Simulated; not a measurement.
# Quasiparticle gap of Te2Mo (layers cut from the bulk crystal), part 2 of 2

How far does one-shot GW move the PBEsol gap of Te2Mo (layers cut from the bulk crystal)?

PBEsol, then G0W0 on it, plane waves, PAW. Known limits of the many-body steps: finite bands, screening cutoff and k mesh; no spin-orbit coupling in G0W0.

So far. Step 2 (Relaxation): The program's warnings for this run: band table not solved further. Step 3 (The PBEsol band structure): Over mesh and path the gap is 0.628 eV, from k = (0.083, 0.000, 0.000) to k = (0.222, 0.222, 0.000). The least direct gap found is 1.093 eV, at k = (0.333, 0.333, 0.000).

In doubt: masses and optical values from hybrid runs of this build are listed as unsure (in some of the runs), which bears on the screening that GW takes from such a start.

### Step 4. G0W0 on the 9×9×1 mesh

G0W0 replaces the xc potential by a self-energy built once from the orbitals of the start. Levels are corrected in the window of bands that the input names, at points of the mesh.

This step: G0W0 on PBEsol, plane waves, PAW.

input.yaml

```yaml
crystal:
  lattice:
    - [3.4374183584, 0.0, 0.0]
    - [-1.7187091792, 2.9768916218, 0.0]
    - [0.0, 0.0, 57.1]
  atoms:
    - { symbol: Te, position: [0.3333333333, 0.6666666667, 0.351464236] }
    - { symbol: Mo, position: [0.6666666667, 0.3333333333, 0.3832459711] }
    - { symbol: Te, position: [0.3333333333, 0.6666666667, 0.4150962084] }
    - { symbol: Te, position: [0.6666666667, 0.3333333333, 0.4682248637] }
    - { symbol: Mo, position: [0.3333333333, 0.6666666667, 0.5] }
    - { symbol: Te, position: [0.6666666667, 0.3333333333, 0.5317751363] }
    - { symbol: Te, position: [0.3333333333, 0.6666666667, 0.5849037916] }
    - { symbol: Mo, position: [0.6666666667, 0.3333333333, 0.6167540289] }
    - { symbol: Te, position: [0.3333333333, 0.6666666667, 0.648535764] }
  periodic: [true, true, false]
kpoints:
  mp_grid: { grid: [9, 9, 1] }
hamiltonian:
  xc: pbesol
scf:
  occupations: { method: fixed }
  convergence: { dr2_threshold: 1.0e-10 }
gw:
  n_empty_bands: 1326
  ecut_chi: 100.0
  qp_bands: [v2, c2]
  qp_kpoints: band_edges
  screening: { model: contour_deformation }
```

Launch:

```
> dft run input.yaml --threads 32 --pin off --max-ram 129024MiB --backend cuda --events-out ev --progress --plain --runs-dir out --devices 1 --max-vram 157GiB  # rebuilt from the run's record
```

Numbers of over 12 decimals in the logs are rounded to 6 here.

What it wrote:

```text
GPUs: using 1 of 1 available (devices: 1).
[...]
Crystal: 9 atoms, lattice volume = 584.294 Å³
Basis set: ecut = 420 eV, 11351 PW (Γ)
Bands: 83, of which v1, the nominal top of the filled ones, is band 69 counted from 1 (68 counted from 0)
Symmetry: 12 space group operations
[...]
k-points: 12 of 81 (time reversal used)
[...]
SCF iter   1: F=—  HF=-56103.865493 eV  |F-HF|=—  |Δ(HF+E_count)|=         —  Δρ=3.74e-3  dr2=1.71e-1  ethr=1.77e-3  ⟨swp⟩=7.7  Hψ=4573  notcnv=0  defer=134
[...]
SCF iter   6: F=—  HF=-56103.854735 eV  |F-HF|=—  |Δ(HF+E_count)|=   4.02e-5  Δρ=1.03e-4  dr2=1.92e-4  ethr=1.38e-7  ⟨swp⟩=4.0  Hψ=2301  notcnv=0  defer=143
[...]
SCF iter  13: F=—  HF=-56103.854720 eV  |F-HF|=—  |Δ(HF+E_count)|=  3.78e-10  Δρ=2.81e-7  dr2=2.06e-9  ethr=9.59e-12  ⟨swp⟩=2.6  Hψ=1198  notcnv=0  defer=132
[...]
SCF iter  15: F=-56103.854720 eV  HF=-56103.854720 eV  |F-HF|=4.73e-10  |Δ(HF+E_count)|=  2.91e-10  Δρ=3.25e-8  dr2=1.95e-11  ethr=1.00e-12  ⟨swp⟩=23.3  Hψ=6024  notcnv=0
SCF 1 converged in 15 iterations: F = -56103.854720 eV  dr2 = 1.95e-11
[...]
the band table was solved once the SCF had ended and its energy, with any forces and stress, was formed, with the checks that follow a solve (5370 applications of the Hamiltonian). They found nothing against the state; the energy, forces and stress were not computed again (output.eigenvalues in the input reference)
[...]
G₀W₀ screening: q 1/12
[... further progress lines ...]
[...]
SCF converged after 15 iterations
Free energy (F): -56103.854720 eV
[...]
Internal energy: -56103.854720 eV  (E = F + TS)
E sigma→0 (E₀):  -56103.854720 eV
Fermi energy:    -4.580971 eV
[...]
--- Band table (eV; the first three rows and the last of 12) ---
[... rows of the band table ...]
  ° read free of the cell's end (the report's vacuum.weakly_bound_levels)
--- G₀W₀: contour deformation, 7 samples at zero and on the imaginary axis and 2 off it, 81 q-points, 1326 empty bands' worth ---
  eigenvalues of the whole cell's RPA ε∞ on this k-mesh (on a slab, of 1 + 4πα/V) = 1.3252, 7.8079, 7.8079; static W/v taken at q = 0 is 0.249036
  gw.qp_kpoints: band_edges: 11 of 12 stored k-points solved, in 1 pass; an edge of the gap read off the rows below is read off those points alone
    valence top: of the k-points left out ik 2 came nearest to being solved in a further pass, in band 69 (counted from 1, as in the quasiparticle table): it holds the edge there only if its correction is more favourable than any solved in that band by at least 0.745 eV; those differ by 0.311 eV
    conduction bottom: of the k-points left out ik 2 came nearest to being solved in a further pass, in band 70 (counted from 1, as in the quasiparticle table): it holds the edge there only if its correction is more favourable than any solved in that band by at least 0.551 eV; those differ by 0.249 eV
    ik  band        ε_KS         Σx   Σc(E_QP)       V_xc       Z   E_QP_lin       E_QP  E_QP is
     0    68     -4.5841   -17.4125     0.4756   -16.8229  0.7467    -4.6983    -4.6981  root
     0    69     -4.5810   -18.4996     0.2158   -18.3328  0.7313    -4.5321    -4.5320  root
     0    70     -1.6285   -12.7175    -4.0513   -17.0528  0.7250    -1.3420    -1.3446  root
     0    71     -1.6285   -12.7175    -4.0513   -17.0528  0.7250    -1.3420    -1.3446  root
     1    68     -4.7787   -18.2938     0.3799   -17.9244  0.7338    -4.7682    -4.7682  root
     1    69     -4.6233   -17.1614     0.5570   -16.4454  0.7526    -4.7828    -4.7824  root
     1    70     -2.2115   -12.9946    -4.0345   -17.3561  0.7213    -1.8813    -1.8845  root
     1    71     -2.1969   -13.0587    -4.0050   -17.4294  0.7316    -1.8272    -1.8312  root
     3    68     -5.3676   -18.1292     0.9031   -17.1625  0.7249    -5.4313    -5.4312  root
     3    69     -5.2892   -18.3026     0.8144   -17.4581  0.7271    -5.3192    -5.3191  root
     3    70     -3.5201   -14.1379    -3.9140   -18.4871  0.7181    -3.0794    -3.0849  root
     3    71     -3.3246   -13.9381    -4.0166   -18.3899  0.7134    -2.8828    -2.8894  root
     4    68     -5.0393   -16.9196     0.7889   -15.9391  0.7445    -5.2316    -5.2308  root
     4    69     -4.8777   -17.1598     0.6770   -16.3289  0.7477    -5.0321    -5.0316  root
     4    70     -3.2649   -16.0732    -4.1103   -20.7166  0.6987    -2.7220    -2.7319  root
     4    71     -3.2233   -14.5924    -4.2686   -19.3397  0.7049    -2.7363    -2.7447  root
     5    68     -5.2209   -18.1129     0.6891   -17.3999  0.7296    -5.2449    -5.2448  root
     5    69     -5.0195   -17.0622     0.7410   -16.1458  0.7500    -5.1954    -5.1948  root
     5    70     -3.1096   -13.0877    -3.6946   -17.1036  0.7311    -2.7852    -2.7884  root
     5    71     -2.9596   -13.1467    -3.7918   -17.2925  0.7270    -2.6015    -2.6056  root
     6    68     -5.4051   -18.7975     0.8735   -17.9578  0.7125    -5.3714    -5.3713  root
     6    69     -5.3393   -18.8515     0.8141   -18.0835  0.7166    -5.2933    -5.2932  root
     6    70     -3.8317   -13.5441    -3.4400   -17.3495  0.7321    -3.4633    -3.4663  root
     6    71     -3.5558   -13.5077    -3.6001   -17.4942  0.7275    -3.1655    -3.1695  root
     7    68     -5.2017   -17.7208     0.7035   -16.9791  0.7229    -5.2400    -5.2399  root
     7    69     -5.0971   -17.8321     0.6519   -17.1473  0.7287    -5.1300    -5.1300  root
     7    70     -3.6883   -14.3588    -3.7071   -18.5058  0.7204    -3.2435    -3.2484  root
     7    71     -3.4320   -14.2092    -3.8185   -18.4640  0.7162    -2.9899    -2.9958  root
     8    68     -5.0909   -17.1103     0.5982   -16.4440  0.7278    -5.1591    -5.1589  root
     8    69     -4.9434   -17.4255     0.5056   -16.8785  0.7321    -4.9848    -4.9848  root
     8    70     -3.2998   -15.6456    -4.1263   -20.2848  0.7014    -2.7779    -2.7870  root
     8    71     -3.2259   -15.6807    -4.1752   -20.3725  0.6964    -2.6994    -2.7093  root
     9    68     -5.2768   -18.3102     0.6688   -17.6896  0.7113    -5.2286    -5.2285  root
     9    69     -5.1712   -18.3958     0.6146   -17.8321  0.7170    -5.1202    -5.1201  root
     9    70     -3.9378   -13.9014    -3.4257   -17.7193  0.7291    -3.5423    -3.5456  root
     9    71     -3.6248   -13.8084    -3.5800   -17.7940  0.7272    -3.2153    -3.2194  root
    10    68     -5.1096   -17.7779     0.4215   -17.4153  0.7134    -5.0508    -5.0507  root
    10    69     -4.9691   -18.0703     0.3123   -17.8449  0.7169    -4.8823    -4.8821  root
    10    70     -3.5368   -14.8679    -3.8624   -19.1891  0.7134    -3.0719    -3.0781  root
    10    71     -3.4351   -13.5435    -3.7325   -17.6871  0.7303    -3.0196    -3.0241  root
    11    68     -4.9496   -17.8141     0.2220   -17.6874  0.7126    -4.8545    -4.8543  root
    11    69     -4.7826   -18.2279     0.0946   -18.2690  0.7144    -4.6474    -4.6471  root
    11    70     -3.6878   -12.8754    -3.5224   -16.7836  0.7414    -3.2989    -3.3021  root
    11    71     -3.5547   -15.4346    -3.9571   -19.8783  0.7110    -3.0613    -3.0682  root
```

Run time: 3.3 min. Hardware: 1 × NVIDIA GB200 with 32 threads of Arm Neoverse V2, shared host; peak memory 8.5 GiB; 9.1 min of CPU time.

Numbers from this step:

| Property | Result |
| --- | --- |
| bands summed | 1395 |
| plane waves in the screening matrix | 1311 |
| q-points in the mesh | 81 |
| G0W0 gap over the corrected points | 0.9864 eV |
| k of the valence top | 0, 0, 0 |
| k of the conduction bottom | 0.2222, 0.2222, 0 |
| starting gap on the mesh | 0.6431 eV |
| Z at the valence top | 0.7313 |
| Z at the conduction bottom | 0.7291 |
| least direct G0W0 gap over the corrected points | 1.345 eV |

Over 11 of 12 irreducible mesh points the G0W0 gap is 0.986 eV, from k = Γ to k = (0.222, 0.222, 0.000). The PBEsol gap of this run on the mesh is 0.643 eV. The two states that bound the G0W0 gap lie that far apart at the start, so the correction of the gap is 0.986 − 0.643 = +0.343 eV. The start of this run differs from the step before in mesh (6×6×1 and 9×9×1).

Labels follow the order of the start: v1 is the top filled band, c1 the lowest empty one; levels that stay degenerate share a row, the window can cut a multiplet, doubted levels are not marked in this list, bands outside the window were not corrected, and the list may be a part of the corrected levels. The levels before and after the correction (eV, zero at the valence-band top of each column):

```
           conduction bottom  valence top
Kohn-Sham               0.64         0.00
     G0W0               0.99         0.00
```

```
                        level  occupation  energy (eV)
Kohn-Sham                Γ v2           2       -0.003
Kohn-Sham                Γ v1           2        0.000
Kohn-Sham             Γ c1-c2           0        2.952
Kohn-Sham  (0.222 0.222 0) v2           2       -0.696
Kohn-Sham  (0.222 0.222 0) v1           2       -0.590
Kohn-Sham  (0.222 0.222 0) c1           0        0.643
Kohn-Sham  (0.222 0.222 0) c2           0        0.956
     G0W0                Γ v2           2       -0.166
     G0W0                Γ v1           2        0.000
     G0W0             Γ c1-c2           0        3.187
     G0W0  (0.222 0.222 0) v2           2       -0.696
     G0W0  (0.222 0.222 0) v1           2       -0.588
     G0W0  (0.222 0.222 0) c1           0        0.986
     G0W0  (0.222 0.222 0) c2           0        1.313
```

The parts of the quasiparticle energy for the two states that bound the G0W0 gap, in eV on the run's own scale (QP = start + Σx + Σc − Vxc, with Σc at the quasiparticle energy):

```
             edge                      k  band   start       Σx      Σc      Vxc      Z      QP
      valence top                      Γ    69  −4.581  −18.500   0.216  −18.333  0.731  −4.532
conduction bottom  (0.222, 0.222, 0.000)    70  −3.938  −13.901  −3.426  −17.719  0.729  −3.546
```

### Step 5. Spin-orbit coupling

This run has two-component orbitals with spin-orbit coupling.

This step: DFT, PBEsol with spin-orbit coupling, plane waves, PAW.

input.yaml, the sections that differ from step 4:

```yaml
kpoints:
  mp_grid: { grid: [6, 6, 1] }
  band_path:
    path:
      - [0.0, 0.0, 0.0]
      - [0.5, 0.0, 0.0]
      - [0.3333333333, 0.3333333333, 0.0]
      - [0.0833333333, 0.0, 0.0]
      - [0.2222222222, 0.2222222222, 0.0]
    npoints: 1
scf:
  occupations: { method: fermi_dirac, width: 0.02 }
  n_extra_bands: 14
magnetization:
  noncollinear: true
  spin_orbit: true
output:
  eigenvalues: true
  forces: true
  stress: true
# crystal, hamiltonian: as in step 4
# gw: removed
```

What it wrote:

```text
[...]
GPUs: using 1 of 1 available (devices: 1).
[...]
non-collinear run that drives no moment, with spin-orbit: no starting moment large enough to seed its density (crystal.atoms[].spin), no starting occupations that ask for one, no magnetisation constraint and no magnetic field, so the semilocal B_xc is pinned to zero
[...]
GPU FFT provider: cuFFT
GPU libraries: cuBLAS 13.8.1, cuFFT 12.4.0, cuSOLVER 12.3.2
[...]
Crystal: 9 atoms, lattice volume = 584.294 Å³
Basis set: ecut = 420 eV, 11351 PW (Γ), exchange–correlation on 48×48×768 points (8 copies of the dense FFT grid, shifted against one another)
Bands: 152, of which v1, the nominal top of the filled ones, is band 138 counted from 1 (137 counted from 0)
Symmetry: 12 space group operations + 12 with time reversal
[...]
k-points: 7 of 36 (time reversal used)
Projection manifold: j_resolved (fully-relativistic pseudo-atomic orbitals)
[...]
GPU buffer pool allocated for 221184 grid points (all kernels)
[...]
SCF iter   1: F=—  HF=-56125.304335 eV  |F-HF|=—  |Δ(HF+E_count)|=         —  Δρ=3.01e-2  dr2=6.93e0  dr2_m=0.00e0 (ungated)  ethr=3.10e-3  |M|=0.00e0 ∫|m|=0.00e0 μB  |m|>n=0.0e0 m-floor=0.0e0 τ_xc=0.0e0  β_m=0.30  ⟨swp⟩=12.1  Hψ=7313  notcnv=0
[...]
spin=Noncollinear: Resta preconditioning applied to the charge; magnetization (m_x, m_y, m_z) channels mix plain (no charge-response kernel on spin).
[...]
Absolute magnetization: 0.0000 μB (∫|m|)
  site 0: m = (+0.0000, +0.0000, +0.0000) μB, |m| = 0.0000 μB  (R = 1.11 Å)
  site 1: m = (+0.0000, +0.0000, +0.0000) μB, |m| = 0.0000 μB  (R = 1.11 Å)
  site 2: m = (+0.0000, +0.0000, +0.0000) μB, |m| = 0.0000 μB  (R = 1.11 Å)
  site 3: m = (+0.0000, +0.0000, +0.0000) μB, |m| = 0.0000 μB  (R = 1.11 Å)
  site 4: m = (+0.0000, +0.0000, +0.0000) μB, |m| = 0.0000 μB  (R = 1.11 Å)
  site 5: m = (+0.0000, +0.0000, +0.0000) μB, |m| = 0.0000 μB  (R = 1.11 Å)
  site 6: m = (+0.0000, +0.0000, +0.0000) μB, |m| = 0.0000 μB  (R = 1.11 Å)
  site 7: m = (+0.0000, +0.0000, +0.0000) μB, |m| = 0.0000 μB  (R = 1.11 Å)
  site 8: m = (+0.0000, +0.0000, +0.0000) μB, |m| = 0.0000 μB  (R = 1.11 Å)
Free energy (F): -56123.187460 eV
[...]
Internal energy: -56123.187460 eV  (E = F + TS)
E sigma→0 (E₀):  -56123.187460 eV
Fermi energy:    -4.233318 eV
[...]
--- Forces (eV/Å), atoms counted from 1 ---
  atom   1  Te    -0.00000000     0.00000000    -0.13169329
  atom   2  Mo     0.00000000    -0.00000000    -0.08845547
  atom   3  Te     0.00000000     0.00000000    -0.03394688
  atom   4  Te     0.00000000    -0.00000000    -0.00154926
  atom   5  Mo     0.00000000     0.00000000     0.00000000
  atom   6  Te     0.00000000    -0.00000000     0.00154926
  atom   7  Te     0.00000000     0.00000000     0.03394688
  atom   8  Mo     0.00000000    -0.00000000     0.08845547
  atom   9  Te    -0.00000000     0.00000000     0.13169329
  max |Σ_I F_I| component: 4.16e-17 eV/Å
--- 2D stress c σ (N/m, compression-positive) ---
        7.402606       0.000000       0.000000
       -0.000000       7.402606       0.000000
        0.000000       0.000000       0.000000
  P = ½ c Tr σ = 7.4026 N/m
--- Band table (eV; the first three rows and the last of 7) ---
[... rows of the band table ...]
  ° read free of the cell's end (the report's vacuum.weakly_bound_levels)
[key lines of the parts left out:]
SCF converged after 13 iterations
Magnetization: |M| = 0.0000 μB,  M = (+0.0000, +0.0000, +0.0000) μB
```

The job ended after 3.1 s (1 × NVIDIA GB200 with 32 threads; peak memory 1.7 GiB).

Numbers from this step:

```yaml
gap: 0.6324 eV
valence_top_at: Γ
conduction_bottom_at: k = (0.222, 0.222, 0.000)
least_direct_gap: 1.018 eV
cell_height: 57.10 Å
thickness_between_outer_atoms: 16.96 Å
ionisation_potential_top_face: 4.552 eV
electron_affinity_top_face: 3.920 eV
```

Over mesh and listed points the gap is 0.632 eV, from k = Γ to k = (0.222, 0.222, 0.000). The least direct gap found is 1.018 eV, at k = (0.333, 0.333, 0.000). PBEsol+SOC against PBEsol: 0.632 − 0.628 = +0.004 eV. Mesh, set of files and cutoff are the same, but the valence top lies at another k point, so this need not be the shift of one pair of states. The spin-orbit run sees mesh and listed points alone, so its gap is an upper bound: the coupling can move an edge off these points, the more so as this crystal has no centre of inversion, and the change over the zone, its sign included where it is small, is not known.

### Step 6. Side by side

Each gap is the least one over the points named; times are wall times on shared hosts, not benchmarks. A G0W0 time includes the run's own self-consistent start. Runs with listed points see these and the mesh alone, so an edge that moves elsewhere is missed. Rows marked * are further runs, not shown as steps, whose inputs differ from the G0W0 step on the same start in the columns given; solver thresholds can differ too.

```
       level   mesh       files, cutoff  bands summed, screening                            points  gap (eV)            valence top      conduction bottom  least direct gap (eV)     time
      PBEsol  6×6×1  soft_2 PAW, 420 eV                        -                     mesh and path     0.628  (0.083, 0.000, 0.000)  (0.222, 0.222, 0.000)                  1.093    1.9 s
  PBEsol+SOC  6×6×1  soft_2 PAW, 420 eV                        -            mesh and listed points     0.632                      Γ  (0.222, 0.222, 0.000)                  1.018    3.1 s
G0W0@PBEsol*  9×9×1  soft_2 PAW, 420 eV               610, 55 eV  11 of 12 irreducible mesh points     0.913                      Γ  (0.222, 0.222, 0.000)                  1.298     56 s
 G0W0@PBEsol  9×9×1  soft_2 PAW, 420 eV             1395, 100 eV  11 of 12 irreducible mesh points     0.986                      Γ  (0.222, 0.222, 0.000)                  1.345  3.3 min
```

### Step 7. What came out

| Item | Value |
| --- | --- |
| PBEsol gap over mesh and path | 0.628 eV, from k = (0.083, 0.000, 0.000) to k = (0.222, 0.222, 0.000) |
| G0W0@PBEsol gap over 11 of 12 irreducible mesh points | 0.986 eV, from k = Γ to k = (0.222, 0.222, 0.000) |
| PBEsol+SOC gap over mesh and listed points | 0.632 eV |
| GW settings | 9×9×1 mesh, 1326 empty bands, screening to 100 eV |
| known limits | finite bands, screening cutoff and k mesh; no spin-orbit coupling in G0W0 |

Over 11 of 12 irreducible mesh points the G0W0 gap is 0.986 eV, from k = Γ to k = (0.222, 0.222, 0.000). The PBEsol gap of this run on the mesh is 0.643 eV. The two states that bound the G0W0 gap lie that far apart at the start, so the correction of the gap is 0.986 − 0.643 = +0.343 eV. The valence state moves by −4.532 − (−4.581) = +0.049 eV and the conduction state by −3.546 − (−3.938) = +0.392 eV, on the run's own scale; with 610 bands the edge states move by +0.369 and +0.638 eV, so the split between the edges depends on the bands and cutoff. Over mesh and path, PBEsol puts the valence top at k = (0.083, 0.000, 0.000), where no G0W0 correction was computed. The G0W0 gap over the whole zone is therefore not known from this run; at its settings it can only be equal to or under the 0.986 eV found, and no correction is carried over from another point. For the start itself the gap is 0.628 eV over mesh and path and 0.643 eV on the mesh of the G0W0 run, in runs that differ in mesh (6×6×1 and 9×9×1). From 610 bands and 55 eV to 1395 bands and 100 eV the gap moves by 0.986 − 0.913 = +0.073 eV; bands and screening cutoff rise together, so their parts are not told apart. Two runs can't test a law of convergence, so the limit is not known. G0W0 on other starts in this series, not shown as steps and not all at these settings: 1.079 eV on HSE06 (9×9×1, soft_2 PAW, 685 bands, 60 eV). PBEsol+SOC against PBEsol: 0.632 − 0.628 = +0.004 eV. Mesh, set of files and cutoff are the same, but the valence top lies at another k point, so this need not be the shift of one pair of states. The spin-orbit run sees mesh and listed points alone, so its gap is an upper bound: the coupling can move an edge off these points, the more so as this crystal has no centre of inversion, and the change over the zone, its sign included where it is small, is not known. What spin-orbit coupling does to the G0W0 levels was not computed, so no sum with the G0W0 gap is formed. For the further run with 610 bands on the 9×9×1 mesh, the program warns: eigensolver not converged. The G0W0 runs are scalar-relativistic. No pair of G0W0 runs that differ in the mesh alone is shown (9×9×1 is a supercell whose nearest images lie 31 Å apart), so the error from the mesh is not known here. G0W0 is shown with one set of atomic data (soft_2 PAW), so the error from the files is not known here.

[Paths, hosts, dates, memory and timing lines, banners, echoed tables and standing remarks are left out of the program output.]

[Logs are printed without paths, hosts, clocks, repeated set-up lines and the standing remarks that a program may print on its own settings, such as how far it seeks lower states.]

[Runs of the session that timed out or met a known fault of the program may be left out.]

[Cells called generated may have been cut or substituted from an entry of the Crystallography Open Database or the Materials Project.]

[Hosts, paths, dates, database ids (printed as entryN), source tags and the programs' standing remarks are cut or masked in the printed files.]
